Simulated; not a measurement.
**Computing U for Ni in NiI2**

Wanted: U for Ni in NiI2 without fitting to experiment.

Method: functionals named at each step; plane waves, collinear spin, no spin–orbit coupling.

The database entry behind the starting cell differs from later determinations by our own check (an axis about 0.9 % short against later determinations), so it need not match the best structure at ambient conditions.

## 1. The structure

It takes space group R-3m (No. 166, trigonal). Conventional cell: a = 3.892 Å, b = 3.892 Å, c = 19.634 Å, α = 90.00°, β = 90.00°, γ = 120.00°. Nearest to Ni lie 6 I at 2.78 Å. I has 3 Ni at 2.78 Å nearest. Farther neighbours and most contacts between anions are not listed.

Structure file:

```cif
data_structure
_symmetry_space_group_name_H-M 'R-3m:H'
_symmetry_Int_Tables_number 166
_cell_length_a 3.8920
_cell_length_b 3.8920
_cell_length_c 19.6340
_cell_angle_alpha 90.000
_cell_angle_beta 90.000
_cell_angle_gamma 120.000
_cell_volume 257.56
loop_
_atom_site_label
_atom_site_type_symbol
_atom_site_symmetry_multiplicity
_atom_site_Wyckoff_symbol
_atom_site_fract_x
_atom_site_fract_y
_atom_site_fract_z
_atom_site_occupancy
Ni1 Ni 3 a 0.00000 0.00000 0.00000 1
I1 I 6 c 0.33333 0.66667 0.91667 1
```

## 2. Choosing the state

The response depends on the magnetic state, so a state is chosen first, with a typed U.

2 starts were run under PBE with U = 6.12 eV on Ni d; the lowest per atom is taken, and its run is shown. Energies are taken at zero occupation width.

File input.yaml:

```yaml
crystal:
  lattice:
    - [1.946, 1.123523624, 6.544666667]
    - [-1.946, 1.123523624, 6.544666667]
    - [0.0, -4.494094496, 13.089333334]
  atoms:
    - { symbol: Ni, position: [0.0, 0.0, 0.0], spin: 2.0 }
    - { symbol: Ni, position: [0.0, 0.0, 0.5], spin: -2.0 }
    - { symbol: I, position: [0.25, 0.25, 0.125] }
    - { symbol: I, position: [0.25, 0.25, 0.625] }
    - { symbol: I, position: [0.75, 0.75, 0.375] }
    - { symbol: I, position: [0.75, 0.75, 0.875] }
magnetization:
  spin_polarized: true
kpoints:
  mp_grid: { grid: [8, 8, 4] }
hamiltonian:
  xc: pbe
  hubbard: { sites: [{ species: Ni, l: d, u_eff: 6.12 }] }
scf:
  occupations: { method: fermi_dirac, width: 0.05 }
output:
  eigenvalues: true
  write_density: true
  write_potential: true
  elf: true
  volumetric_format: npy
```

The run is started by

```sh
$ dft run input.yaml --threads 2 --pin off --max-ram 5120MiB --backend cpu --events-out ev --progress --plain --runs-dir out
```

Numbers of over 12 decimals in the logs are rounded to 6 here.

The log of the run:

```text
Ni: projections on atomic orbitals take those of the free atom [Ne] 3s2 3p6 3d8 4s2, of charge +0.00 (hamiltonian.pseudopotentials.projection_atoms); the dataset's partial waves leave at most 1.6e-6 of an orbital's norm unspanned inside its sphere
I: projections on atomic orbitals take those of the free atom [Kr] 4d10 5s2 5p5, of charge +0.00 (hamiltonian.pseudopotentials.projection_atoms); the dataset's partial waves leave at most 9.4e-6 of an orbital's norm unspanned inside its sphere
Engine: dft, aarch64-unknown-linux-gnu
Pseudopotentials: kind: paw
Pseudopotential: Ni, paw, valence charge 18, recommended cutoff 420 eV (normal), Ni.paw
Pseudopotential: I, paw, valence charge 17, recommended cutoff 420 eV (normal), I.paw
Functional definition: PBE
  parameter kappa = 0.804
  parameter beta = 0.066725
  exchange = pbe_x(kappa = kappa, mu = beta*pi^2/3)
  correlation = pbe_c(beta = beta)
Crystal: 6 atoms, lattice volume = 171.709 Å³
Basis set: ecut = 420 eV, 3379 PW (Γ)
Bands: 65, of which v1, the nominal top of the filled ones, is band 52 counted from 1 (51 counted from 0)
Symmetry: 4 space group operations
Space group: C2/m (ITA 12), of the structure as read, at distance tolerance 5.6e-5 Å
Magnetic group: BNS 12.63 (UNI 70), of the structure as read, at distance tolerance 5.6e-5 Å
k-points: 78 of 256
Non-local potential: Ni, projectors of the file, l = 0: 3, l = 1: 2, l = 2: 3, l = 3: 1
Non-local potential: I, projectors of the file, l = 0: 2, l = 1: 2, l = 2: 2, l = 3: 2
PAW form: soft (Blöchl's): semilocal exchange-correlation on the pseudo side does not see the compensation charge
[...]
Magnetization: 0.0000 μB (52.0000 up, 52.0000 down)
Absolute magnetization: 3.6854 μB (∫|ρ↑−ρ↓|, with the PAW one-centre terms)
Spin contamination: 1.9880 ħ² per cell (⟨S²⟩ above its minimum at these occupations)
Per-site moments (μB) at R_I (Å): [(1.539172, 1.146591), (-1.539172, 1.146591), (0.047468, 1.146591), (-0.047468, 1.146591), (-0.047468, 1.146591), (0.047468, 1.146591)]
Free energy (F): -41728.574376 eV
Harris-Foulkes:  -41728.574376 eV  (|F-HF|=9.04e-8)
Internal energy: -41728.574376 eV  (E = F + TS)
E sigma→0 (E₀):  -41728.574376 eV
Entropy (-TS):   -0.000001 eV (-0.000 meV/atom)
Fermi energy:    8.768107 eV
--- Per-component energies (eV) ---
  E_band       = -2357.669479
  E_kinetic    = 1307.830926
  E_local      = -18002.344696  (includes V_loc(G=0)·N_el)
  E_nonlocal   = 920.690341
  E_hartree    = 8457.106731
  E_xc         = -676.223746
  E_vxc        = -725.518028  (∫ρ·V_xc dr)
  E_hubbard    = 2.446080  (on-site DFT+U / exact-exchange correction)
  E_vhub       = -46.923479  (the Hubbard potential's part of the band-sum identity)
  E_paw        = -22530.732874  (= ΣΔE_a)
  E_vpaw       = -2725.618585  (= ΣTr[D̂ρ^β])
  E_aug_tail   = 0.000995  (compensation charges beyond the density's cutoff)
  E_ewald      = -11207.348133
  E_smearing   = -0.000001  (= −TS)
  E_closure    = -0.000000  (closes the sum)
  Σ components = -41728.574376   (vs F -41728.574376, Δ=0.00e0)
--- Band table (eV; the first three rows and the last of 156) ---
  k-point 0 ↑: bands = [... 48 lower, 7.8127, 7.8423, 8.0168, 8.0187, 9.7533, 9.7801, 11.6465, 11.9957, ... 9 higher]
  k-point 1 ↑: bands = [... 48 lower, 7.2958, 7.6804, 7.7698, 7.9023, 9.6691, 9.7284, 11.8580, 12.6402, ... 9 higher]
  k-point 2 ↑: bands = [... 48 lower, 7.2336, 7.3297, 7.6715, 7.8114, 9.6318, 9.7069, 12.3684, 12.5134, ... 9 higher]
  k-point 77 ↓: bands = [... 48 lower, 6.9867, 7.1155, 7.1838, 8.1478, 9.5491, 9.9040, 12.0115, 12.1644, ... 9 higher]
Occupation matrices written to <dir>
[key lines of the parts left out:]
SCF converged after 21 iterations
```

Run time: 1.8 min. Hardware: 2 threads of Arm Neoverse V1, shared host; peak memory 2.3 GiB.

In the SCF lines HF is the Harris–Foulkes energy and dr2 the Hartree energy of the density residual, in eV; the loop may stop once dr2 is under the threshold and the program's other checks hold. Hψ counts applications of the Hamiltonian.

| start | atoms | final state | energy (meV an atom) |
| --- | --- | --- | --- |
| parallel + | 3 | ferromagnetic | 0.2 |
| compensated q=(0,0,1/2) +− | 6 | antiferromagnetic | 0.0 |

Spin moment in the sphere by atom:

| atom | spin moment in the sphere (μB) |
| --- | --- |
| Ni1 | 1.54 |
| Ni2 | -1.54 |
| I3 | 0.05 |
| I4 | -0.05 |
| I5 | -0.05 |
| I6 | 0.05 |

Spin density of the compensated q=(0,0,1/2) +− start:

Spin density in the ac plane at fractional y = 0.000, with atoms of Ni within 0.2 Å of it.

Ten even steps from '0' (-3.7 e/Å³) to '9' (3.7 e/Å³), each cell a mean:
```
8865545555555544455
5555554555555544445
4555554455555555444
4445554445555555544
4455444444555555554
4444554444555455555
5444444445555544555
5544444444555555445
5554444444455444445
5555444444445444444
4555554444444544433
0444544444444454430
1134454444444455544
4444445444444455554
5444445544444444555
5554445554444444455
5544555555444444445
5555445555444544444
4555555554444455444
4455555555444444554
4445555555544555554
4444555555554555555
5444445555555455566
9555455555555545569
```
Columns run along a (6.9 Å), rows up along c (13.8 Å). Atoms in or near the plane, at fractional coordinates: Ni at (0.00, 0.00), Ni at (0.00, 0.50).

## 3. PBE, one cell

The cheapest recipe shifts the site in the one cell.

File input.yaml:

```yaml
crystal:
  lattice:
    - [1.946, 1.123523624, 6.544666667]
    - [-1.946, 1.123523624, 6.544666667]
    - [0.0, -4.494094496, 13.089333334]
  atoms:
    - { symbol: Ni, position: [0.0, 0.0, 0.0], spin: 1.7 }
    - { symbol: Ni, position: [0.0, 0.0, 0.5], spin: -1.7 }
    - { symbol: I, position: [0.25, 0.25, 0.125] }
    - { symbol: I, position: [0.25, 0.25, 0.625] }
    - { symbol: I, position: [0.75, 0.75, 0.375] }
    - { symbol: I, position: [0.75, 0.75, 0.875] }
magnetization:
  spin_polarized: true
kpoints:
  mp_grid: { grid: [5, 5, 3] }
hamiltonian:
  xc: pbe
  hubbard: { sites: [{ species: Ni, l: d, u_eff: linear-response }] }
scf:
  occupations: { method: fermi_dirac, width: 0.05 }
output:
  eigenvalues: true
```

The log of the run:

```text
[...]
davidson cushion auto → off  (block headroom 13 ≥ Hubbard manifold empty extent 2; pin scf.eigensolver.cushion to override)
LR-U cycle 1: input U_eff = [0.000, 0.000] eV
Crystal: 6 atoms, lattice volume = 171.709 Å³
Basis set: ecut = 420 eV, 3379 PW (Γ)
Bands: 65, of which v1, the nominal top of the filled ones, is band 52 counted from 1 (51 counted from 0)
Symmetry: 4 space group operations
[...]
k-points: 24 of 75
[...]
Starting moments: Σ|m| = 3.4 μB on 2 of 6 sites
[...]
SCF iter  26: F=-41731.540659 eV  HF=-41731.540659 eV  |F-HF|=0.00e0  |Δ(HF+E_count)|=    0.00e0  Δρ=9.69e-9 (↑9.69e-9 ↓9.69e-9)  dr2=9.86e-13  dr2_m=4.68e-14  M=0.000 μB ∫|m|=3.353 μB  ethr=2.52e-12 (applied; sched 1.00e-12)  ⟨swp⟩=2.0  Hψ=2827  notcnv=0
SCF 1 converged in 26 iterations: F = -41731.540659 eV  dr2 = 9.86e-13
[...]
SCF 2 converged in 11 iterations: F = -41731.432047 eV  dr2 = 2.06e-12
[...]
SCF 3 converged in 11 iterations: F = -41731.649292 eV  dr2 = 1.77e-12
[...]
LR-U cycle 1: largest |computed − input| of the U and V asked for = 5.4801 eV
LR-U result after 1 cycle(s), on one cell, whose images are shifted too, at d_alpha = 0.0125 eV:
  orbit [0]: n₀ = 8.6898, χ₀ = -0.4260 eV⁻¹, χ = -0.1276 eV⁻¹, U = 5.480 eV, projected Ū = 5.480 eV over the magnetic orbit of site 0 (written back: yes)
[...]
Signs of the perturbation — the screened responses to the two lie 0.03 % off their mean on orbit [0]
[...]
SCF 4 converged in 22 iterations: F = -41728.830818 eV  dr2 = 1.13e-8
Symmetry: 2 space group operations
k-points: 38 of 75
[...]
SCF converged after 22 iterations
Magnetization: 0.0000 μB (52.0000 up, 52.0000 down)
Absolute magnetization: 3.6574 μB (∫|ρ↑−ρ↓|, with the PAW one-centre terms)
[...]
Per-site moments (μB) at R_I (Å): [(1.504449, 1.146591), (-1.504449, 1.146591), (0.051433, 1.146591), (-0.051433, 1.146591), (-0.051433, 1.146591), (0.051433, 1.146591)]
Free energy (F): -41728.830818 eV
[...]
Internal energy: -41728.830816 eV  (E = F + TS)
E sigma→0 (E₀):  -41728.830817 eV
Entropy (-TS):   -0.000002 eV (-0.000 meV/atom)
Fermi energy:    8.710205 eV
[...]
--- Band table (eV; the first three rows and the last of 48) ---
  k-point 0 ↑: bands = [... 48 lower, 7.8207, 7.8300, 8.0060, 8.0088, 9.6534, 9.6808, 11.6737, 12.0087, ... 9 higher]
  k-point 1 ↑: bands = [... 48 lower, 7.1414, 7.5748, 7.7214, 7.8540, 9.5374, 9.6143, 12.0380, 12.7986, ... 9 higher]
  k-point 2 ↑: bands = [... 48 lower, 6.6997, 7.4074, 7.5870, 7.7166, 9.3769, 9.6530, 12.2791, 12.7394, ... 9 higher]
  k-point 23 ↓: bands = [... 48 lower, 6.7859, 6.9153, 7.2244, 7.6412, 9.3690, 9.6717, 11.9092, 12.4474, ... 9 higher]
Occupation matrices written to <dir>
```

The job ended after 3.1 min (2 threads; peak memory 2.3 GiB).

The response of each shell:

| site | electrons | χ₀ (1/eV) | χ (1/eV) | U (eV) |
| --- | --- | --- | --- | --- |
| Ni1 | 8.690 | -0.4260 | -0.1276 | 5.48 |
| Ni2 | 8.690 | -0.4260 | -0.1276 | 5.48 |

For Ni1 the on-site elements alone give 1/χ₀ − 1/χ = 5.49 eV, the inverses of the full matrices 5.44 eV, and the program reports 5.48 eV, after an interpolation towards a dense mesh that it makes on unshifted meshes and on single cells of several shells. The state, moments and gap printed next belong to the closing SCF at this U.

Read from the output:

| Quantity | Value |
| --- | --- |
| magnetization | 0 μB |
| final state | antiferromagnetic |
| largest moment | 1.504 μB |

U on Ni is 5.48 eV. All images of the site are shifted together here, so the value is not converged.

## 4. PBE, q-mesh 2×2×1

A mesh of wavevectors stands for a supercell in which the shifted site is farther from its images.

input.yaml, as its differences from that of step 3:

```diff
@@ -15,6 +15,8 @@
 kpoints:
-  mp_grid: { grid: [5, 5, 3] }
+  mp_grid: { grid: [6, 6, 3] }
 hamiltonian:
   xc: pbe
-  hubbard: { sites: [{ species: Ni, l: d, u_eff: linear-response }] }
+  hubbard:
+    sites: [{ species: Ni, l: d, u_eff: linear-response }]
+    lr: { qmesh: [2, 2, 1] }
 scf:
```

The log of the run:

```text
Ni: projections on atomic orbitals take those of the free atom [Ne] 3s2 3p6 3d8 4s2, of charge +0.00 (hamiltonian.pseudopotentials.projection_atoms); the dataset's partial waves leave at most 1.6e-6 of an orbital's norm unspanned inside its sphere
I: projections on atomic orbitals take those of the free atom [Kr] 4d10 5s2 5p5, of charge +0.00 (hamiltonian.pseudopotentials.projection_atoms); the dataset's partial waves leave at most 9.4e-6 of an orbital's norm unspanned inside its sphere
Engine: dft, aarch64-unknown-linux-gnu
Pseudopotentials: kind: paw
Pseudopotential: Ni, paw, valence charge 18, recommended cutoff 420 eV (normal), Ni.paw
Pseudopotential: I, paw, valence charge 17, recommended cutoff 420 eV (normal), I.paw
Functional definition: PBE
  parameter kappa = 0.804
  parameter beta = 0.066725
  exchange = pbe_x(kappa = kappa, mu = beta*pi^2/3)
  correlation = pbe_c(beta = beta)
davidson cushion auto → off  (block headroom 13 ≥ Hubbard manifold empty extent 2; pin scf.eigensolver.cushion to override)
LR-U cycle 1: input U_eff = [0.000, 0.000] eV
Crystal: 6 atoms, lattice volume = 171.709 Å³
Basis set: ecut = 420 eV, 3379 PW (Γ)
Bands: 65, of which v1, the nominal top of the filled ones, is band 52 counted from 1 (51 counted from 0)
Symmetry: 4 space group operations
Space group: C2/m (ITA 12), of the structure as read, at distance tolerance 5.6e-5 Å
Magnetic group: BNS 12.63 (UNI 70), of the structure as read, at distance tolerance 5.6e-5 Å
k-points: 34 of 108
Non-local potential: Ni, projectors of the file, l = 0: 3, l = 1: 2, l = 2: 3, l = 3: 1
[...]
Free energy (F): -41728.769914 eV
Harris-Foulkes:  -41728.769914 eV  (|F-HF|=3.61e-8)
Internal energy: -41728.769912 eV  (E = F + TS)
E sigma→0 (E₀):  -41728.769913 eV
Entropy (-TS):   -0.000002 eV (-0.000 meV/atom)
Fermi energy:    8.736885 eV
--- Per-component energies (eV) ---
  E_band       = -2350.934217
  E_kinetic    = 1308.432688
  E_local      = -18006.817778  (includes V_loc(G=0)·N_el)
  E_nonlocal   = 921.468244
  E_hartree    = 8460.895660
  E_xc         = -676.180234
  E_vxc        = -725.462009  (∫ρ·V_xc dr)
  E_hubbard    = 2.341598  (on-site DFT+U / exact-exchange correction)
  E_vhub       = -43.133346  (the Hubbard potential's part of the band-sum identity)
  E_paw        = -22531.562952  (= ΣΔE_a)
  E_vpaw       = -2727.235444  (= ΣTr[D̂ρ^β])
  E_aug_tail   = 0.000995  (compensation charges beyond the density's cutoff)
  E_ewald      = -11207.348133
  E_smearing   = -0.000002  (= −TS)
  E_closure    = -0.000000  (closes the sum)
  Σ components = -41728.769914   (vs F -41728.769914, Δ=0.00e0)
--- Band table (eV; the first three rows and the last of 68) ---
  k-point 0 ↑: bands = [... 48 lower, 7.8186, 7.8329, 8.0085, 8.0108, 9.6817, 9.6966, 11.6674, 12.0058, ... 9 higher]
  k-point 1 ↑: bands = [... 48 lower, 7.1419, 7.5735, 7.7222, 7.8536, 9.5545, 9.6435, 12.0321, 12.7942, ... 9 higher]
  k-point 2 ↑: bands = [... 48 lower, 6.9243, 7.4889, 7.6682, 7.7714, 9.4270, 9.6712, 12.2514, 12.8050, ... 9 higher]
  k-point 33 ↓: bands = [... 48 lower, 6.9546, 7.3967, 7.4057, 8.1543, 9.5552, 9.8384, 11.3100, 12.9651, ... 9 higher]
Occupation matrices written to <dir>
Error: SIGTERM received: cancelled ahead of the end of the searches for a lower state and the checks behind the self-consistent cycle: the result that stood is reported, with what was made of it, and may lie above the state on which the run would have ended. Run again (if it sets checkpoint.write, name a new directory there), the deck makes the searches and checks
[key lines of the parts left out:]
SCF converged after 21 iterations
Magnetization: 0.0000 μB (52.0000 up, 52.0000 down)
```

Run time: 14 min. Hardware: 2 threads; peak memory 2.6 GiB.

The run was stopped unfinished when the time set aside for it ran out, so what it printed is not taken as a result.

[end of part 1 of 2]

[Logs and program files are shortened in this print: banners, set-up blocks, solver, clock and traceback lines can be left out without a mark of their own.]

[Logs are printed without paths, hosts, clocks, repeated set-up lines and the standing remarks that a program may print on its own settings, such as how far it seeks lower states.]

[Hosts, paths, dates, database ids (printed as entryN), source tags and the programs' standing remarks are cut or masked in the printed files.]

[Where a cell is said to come from a database of computed structures, the database is the Materials Project.]
